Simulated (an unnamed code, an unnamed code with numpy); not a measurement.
# Carriers in GaAs, part 2 of 2

Aim: where do the bands of GaAs have their extrema, how heavy are electrons and holes, and what Seebeck coefficient follows?

unnamed code; DFT r2SCAN, scalar-relativistic, plane waves, PAW; PAW set soft_1.

So far, gap on the ground-state mesh (eV): step 2 (a first look on a coarse mesh) 1.02; step 3 (relaxing cell and atoms, k-mesh 8×8×8, smearing width 0.02 eV) 0.970; step 8 (k-mesh 8×8×8, smearing width 0.01 eV, other band count) 0.970.

## Step 9: Transport from the interpolated bands (continued)

Rigid bands, constant relaxation time; rows that the mesh does not resolve are left out; x, y and z agree. Transport, by row, the first 40 of 43 rows:

```csv
T (K),"doping (cm^-3, + holes)",mu - E_VBM (eV),S x (uV/K),sigma/tau x (1/(Ω m s)),kappa_e/tau x (W/(m K s)),S² sigma/tau x (W/(m K² s)),"R_H, B along z (cm³/C)",Lorenz number (1e-8 V²/K²),conductivity mass (m_e),minority/majority carriers,mean S with tau ~ 1/DOS (uV/K)
300,-1.00e21,1.759,-31.5,1.30e20,9.55e14,1.29e11,-0.00515,2.46,0.217,8.00e-32,15.1
300,-3.00e20,1.55,-44.8,4.84e19,3.41e14,9.71e10,-0.0179,2.35,0.175,8.70e-28,-21.4
300,-1.00e20,1.435,-74.7,1.90e19,1.39e14,1.06e11,-0.0579,2.43,0.148,2.30e-25,22.4
300,-3.00e19,1.345,-69,7.49e18,6.97e13,3.57e10,-0.207,3.1,0.113,2.40e-23,50.2
300,1.00e17,0.1461,734,7.20e15,4.39e10,3.88e9,77.2,2.03,0.391,5.40e-14,659.5
300,1.00e18,0.0863,535.9,7.21e16,4.39e11,2.07e10,7.71,2.03,0.391,5.40e-16,461.6
300,3.00e18,0.0573,441.8,2.17e17,1.32e12,4.24e10,2.56,2.03,0.39,5.80e-17,368.2
300,1.00e19,0.0242,340.1,7.30e17,4.40e12,8.45e10,0.756,2.01,0.386,4.90e-18,268.7
300,3.00e19,-0.0095,250.6,2.24e18,1.32e13,1.41e11,0.242,1.96,0.378,4.40e-19,186.9
300,1.00e20,-0.0567,157.6,7.80e18,4.42e13,1.94e11,0.0665,1.89,0.361,2.10e-20,120.5
300,3.00e20,-0.1266,79.5,2.38e19,1.48e14,1.51e11,0.02,2.07,0.355,4.70e-22,60.6
300,1.00e21,-0.2835,35.6,7.04e19,5.09e14,8.92e10,0.00547,2.41,0.401,3.30e-25,17.3
600,-1.00e21,1.742,-60.8,1.26e20,1.88e15,4.66e11,-0.00521,2.49,0.224,2.10e-16,9.5
600,-3.00e20,1.537,-88.7,4.70e19,6.63e14,3.70e11,-0.0181,2.35,0.18,3.80e-14,-12.6
600,-1.00e20,1.409,-126.8,1.84e19,2.90e14,2.95e11,-0.059,2.63,0.153,1.30e-12,51.4
600,-3.00e19,1.295,-130,7.03e18,1.50e14,1.19e11,-0.215,3.56,0.12,4.10e-11,21.2
600,-1.00e19,1.176,-118.2,3.05e18,5.92e13,4.26e10,-0.647,3.23,0.0924,1.20e-9,-42.9
600,-1.00e18,0.9752,-240.9,3.82e17,5.21e12,2.22e10,-6.38,2.27,0.0738,5.90e-7,-190.9
600,-1.00e17,0.8441,-430.4,3.93e16,5.08e11,7.28e9,-63.7,2.16,0.0718,7.50e-5,-381.1
600,1.00e17,0.3528,815.6,7.62e15,8.61e10,5.07e9,64.8,1.88,0.37,7.70e-5,717.8
600,1.00e18,0.2336,618,7.62e16,7.84e11,2.91e10,6.5,1.72,0.37,7.70e-7,566.7
600,3.00e18,0.1764,523.5,2.29e17,2.35e12,6.27e10,2.16,1.71,0.37,8.40e-8,472.8
600,1.00e19,0.113,420,7.63e17,7.86e12,1.35e11,0.647,1.72,0.369,7.40e-9,370.4
600,3.00e19,0.0527,326.2,2.30e18,2.38e13,2.44e11,0.213,1.73,0.368,7.70e-10,279.1
600,1.00e20,-0.0212,225.2,7.69e18,8.16e13,3.90e11,0.0621,1.77,0.366,5.50e-11,184.9
600,3.00e20,-0.1104,138.8,2.28e19,2.64e14,4.40e11,0.0197,1.93,0.37,3.30e-12,105
600,1.00e21,-0.2751,71.1,6.98e19,9.46e14,3.53e11,0.00544,2.26,0.404,4.10e-14,40.2
900,-1.00e21,1.717,-91,1.22e20,2.70e15,1.01e12,-0.00527,2.47,0.232,4.30e-11,2.6
900,-3.00e20,1.51,-129.9,4.49e19,9.87e14,7.58e11,-0.0185,2.44,0.188,2.10e-9,9.8
900,-1.00e20,1.367,-172.6,1.74e19,4.41e14,5.19e11,-0.0605,2.81,0.162,3.90e-8,28.8
900,-3.00e19,1.232,-195.7,6.41e18,2.11e14,2.46e11,-0.222,3.66,0.132,7.50e-7,-22.5
900,-1.00e19,1.112,-214.9,2.60e18,9.06e13,1.20e11,-0.685,3.88,0.109,1.10e-5,-84.7
900,-3.00e18,0.9917,-271.8,8.87e17,2.92e13,6.55e10,-2.28,3.65,0.0953,1.70e-4,-166.3
900,-1.00e18,0.8954,-349.2,3.11e17,1.01e13,3.79e10,-6.8,3.59,0.0907,0.0017,-250.1
900,-1.00e17,0.7225,-478.9,3.81e16,3.66e12,8.74e9,-54.6,10.7,-,0.14,-430.8
900,1.00e17,0.569,274.7,1.38e16,7.27e12,1.04e9,-37.7,58.3,-,0.14,-560.6
900,1.00e18,0.4017,652.9,7.56e16,2.46e12,3.22e10,5.74,3.62,0.374,0.0019,189.1
900,3.00e18,0.3164,569.3,2.25e17,3.93e12,7.28e10,2.01,1.94,0.376,2.10e-4,458.1
900,1.00e19,0.222,467,7.48e17,1.18e13,1.63e11,0.606,1.75,0.377,1.80e-5,414
900,3.00e19,0.1341,373,2.24e18,3.52e13,3.12e11,0.201,1.74,0.377,2.00e-6,325.9
```

Mean of the diagonal. Seebeck coefficient against p-type doping:

```csv
p-type doping (cm^-3),300 K (μV/K),600 K (μV/K),900 K (μV/K)
1.0e17,734,816,275
1.0e18,536,618,653
3.0e18,442,524,569
1.0e19,340,420,467
3.0e19,251,326,373
1.0e20,158,225,271
3.0e20,79.5,139,183
1.0e21,35.6,71.1,103
```

Table of density of states by energy, zero at the valence-band maximum; read off at these points:

energy (eV), density of states (states/eV/cell) and a bar:
```
    -1.50       1.22 ###########################
    -1.48       1.35 ##############################
    -1.40       1.31 #############################
    -1.30       1.27 ############################
    -1.20       1.22 ###########################
    -1.10       0.96 #####################
    -1.00       0.77 #################
    -0.90       0.65 ##############
    -0.80       0.60 #############
    -0.70       0.50 ###########
    -0.60       0.46 ##########
    -0.50       0.34 ########
    -0.40       0.32 #######
    -0.30       0.25 #####
    -0.20       0.21 #####
    -0.10       0.14 ###
     0.00       0.01 
     0.10       0.00 
     0.20       0.00 
     0.30       0.00 
     0.40       0.00 
     0.50       0.00 
     0.60       0.00 
     0.70       0.00 
     0.80       0.00 
     0.90       0.00 
     1.00       0.00 
     1.10       0.00 
     1.20       0.00 
     1.30       0.00 
     1.40       0.05 #
     1.50       0.07 #
     1.60       0.12 ###
     1.70       0.15 ###
     1.80       0.29 ######
     1.90       0.44 ##########
     2.00       0.57 #############
     2.10       0.72 ################
     2.20       0.80 ##################
     2.30       0.96 #####################
     2.40       1.13 #########################
```

The hot, lightly doped rows show conduction by both carriers. Its onset is set by the gap, which a semilocal level does not get right.

Settings: bands on 18×18×18 points, 1247 star functions (5 a point), sums on 108×108×108; no shift of the gap.

The thermal density-of-states mass of electrons, 0.061 mₑ, differs from 0.051 mₑ from the curvature and the valley count: the sum on the mesh is rough for so light a band.

## Step 10: Results

```yaml
gap: 0.970 eV, direct
valence_band_maximum: Γ
conduction_band_minimum: Γ
electron_masses_m: 0.0512, 0.0512, 0.0512
hole_masses_along_100_from_the_top_branch_down_m: 0.341, 0.341, 0.0507
hole_masses_along_111_from_the_top_branch_down_m: 0.794, 0.794, 0.0434
seebeck_coefficient_at_300_k_p_type_1e19_cm_minus3_x_y_z: 340, 340, 340 µV/K
```

In words: GaAs has a direct gap of 0.97 eV at this level, from Γ to Γ, with conductivity masses of 0.051 mₑ (from the curvature) for electrons and 0.39 mₑ (thermal average) for holes. The conduction valley is nearly isotropic. It turns non-parabolic quickly (1.1 per eV), so the mass rises with filling. The valence top is 3-fold degenerate, so holes have several branches whose masses depend on direction. Spin–orbit coupling, left out here, would split a branch off, which lowers the hole density of states and the p-type Seebeck coefficient. At 1e20 cm⁻³ and 300 K the power factor over τ is larger for holes, by a factor of 1.8; equal relaxation times are assumed, which favours heavy bands. At low doping and high temperature, carriers excited across this gap cut the Seebeck coefficient and raise the Lorenz number. In a two-band k·p picture mₑ/m* = 1 + E_P/E_g, which gives a Kane energy of 18 eV: the mass scales with the gap, so a level that opens the gap makes the electrons heavier. Between 1e17 and 1e18 cm⁻³ the Seebeck coefficient of holes falls by 198 µV/K, the (k/e) ln 10 = 198 µV/K a decade of a non-degenerate gas. Semilocal functionals usually give gaps that are too small, and light masses that are too light along with them. Spin–orbit coupling is left out, which can shift and split bands of the heavier elements. The PAW files were made for PBE, whichever functional acts on the valence electrons.

Comparison with the measured values:

```
                  quantity  measured           r2SCAN
band gap (direct gap) (eV)     1.412  0.97 (-0.44 eV)
```

Measured values from arxiv:0805.2212 (2008).

How well it matches: The band gap is off by -0.44 eV: a clear miss. Local and semilocal functionals usually give gaps below the measured ones. Zero-point and thermal motion shift the measured gap.

Wall times in the study that this comes from, which may hold more runs than are used here (unnamed code, r2SCAN, GaAs, 2 atoms, cutoff 500 eV), all on 4 threads of Intel Xeon at 2.50GHz (Skylake/Cascade Lake), shared host:

| run | k-mesh | dense mesh | runs | wall time |
| --- | --- | --- | --- | --- |
| SCF | 6×6×6 | – | 1 | 2.9 s |
| cell relaxation | 8×8×8 | – | 2 | 6.4 to 14 s each |
| SCF, dense-mesh levels and bands, from a saved state | 8×8×8 | 18×18×18 | 1 | 12 s |
| SCF and states at listed k-points, from a saved state | 8×8×8 | – | 3 | 3.8 to 11 s each |

Each time is that of one step. Some steps read the files of earlier runs, which need not all be listed here.

[Launcher and loader lines and one remark on files are left out of these logs.]

[Logs are printed without paths, hosts, clocks, repeated set-up lines and the standing remarks that a program may print on its own settings, such as how far it seeks lower states.]

[Hosts, paths, dates, database ids (printed as entryN), source tags and the programs' standing remarks are cut or masked in the printed files.]
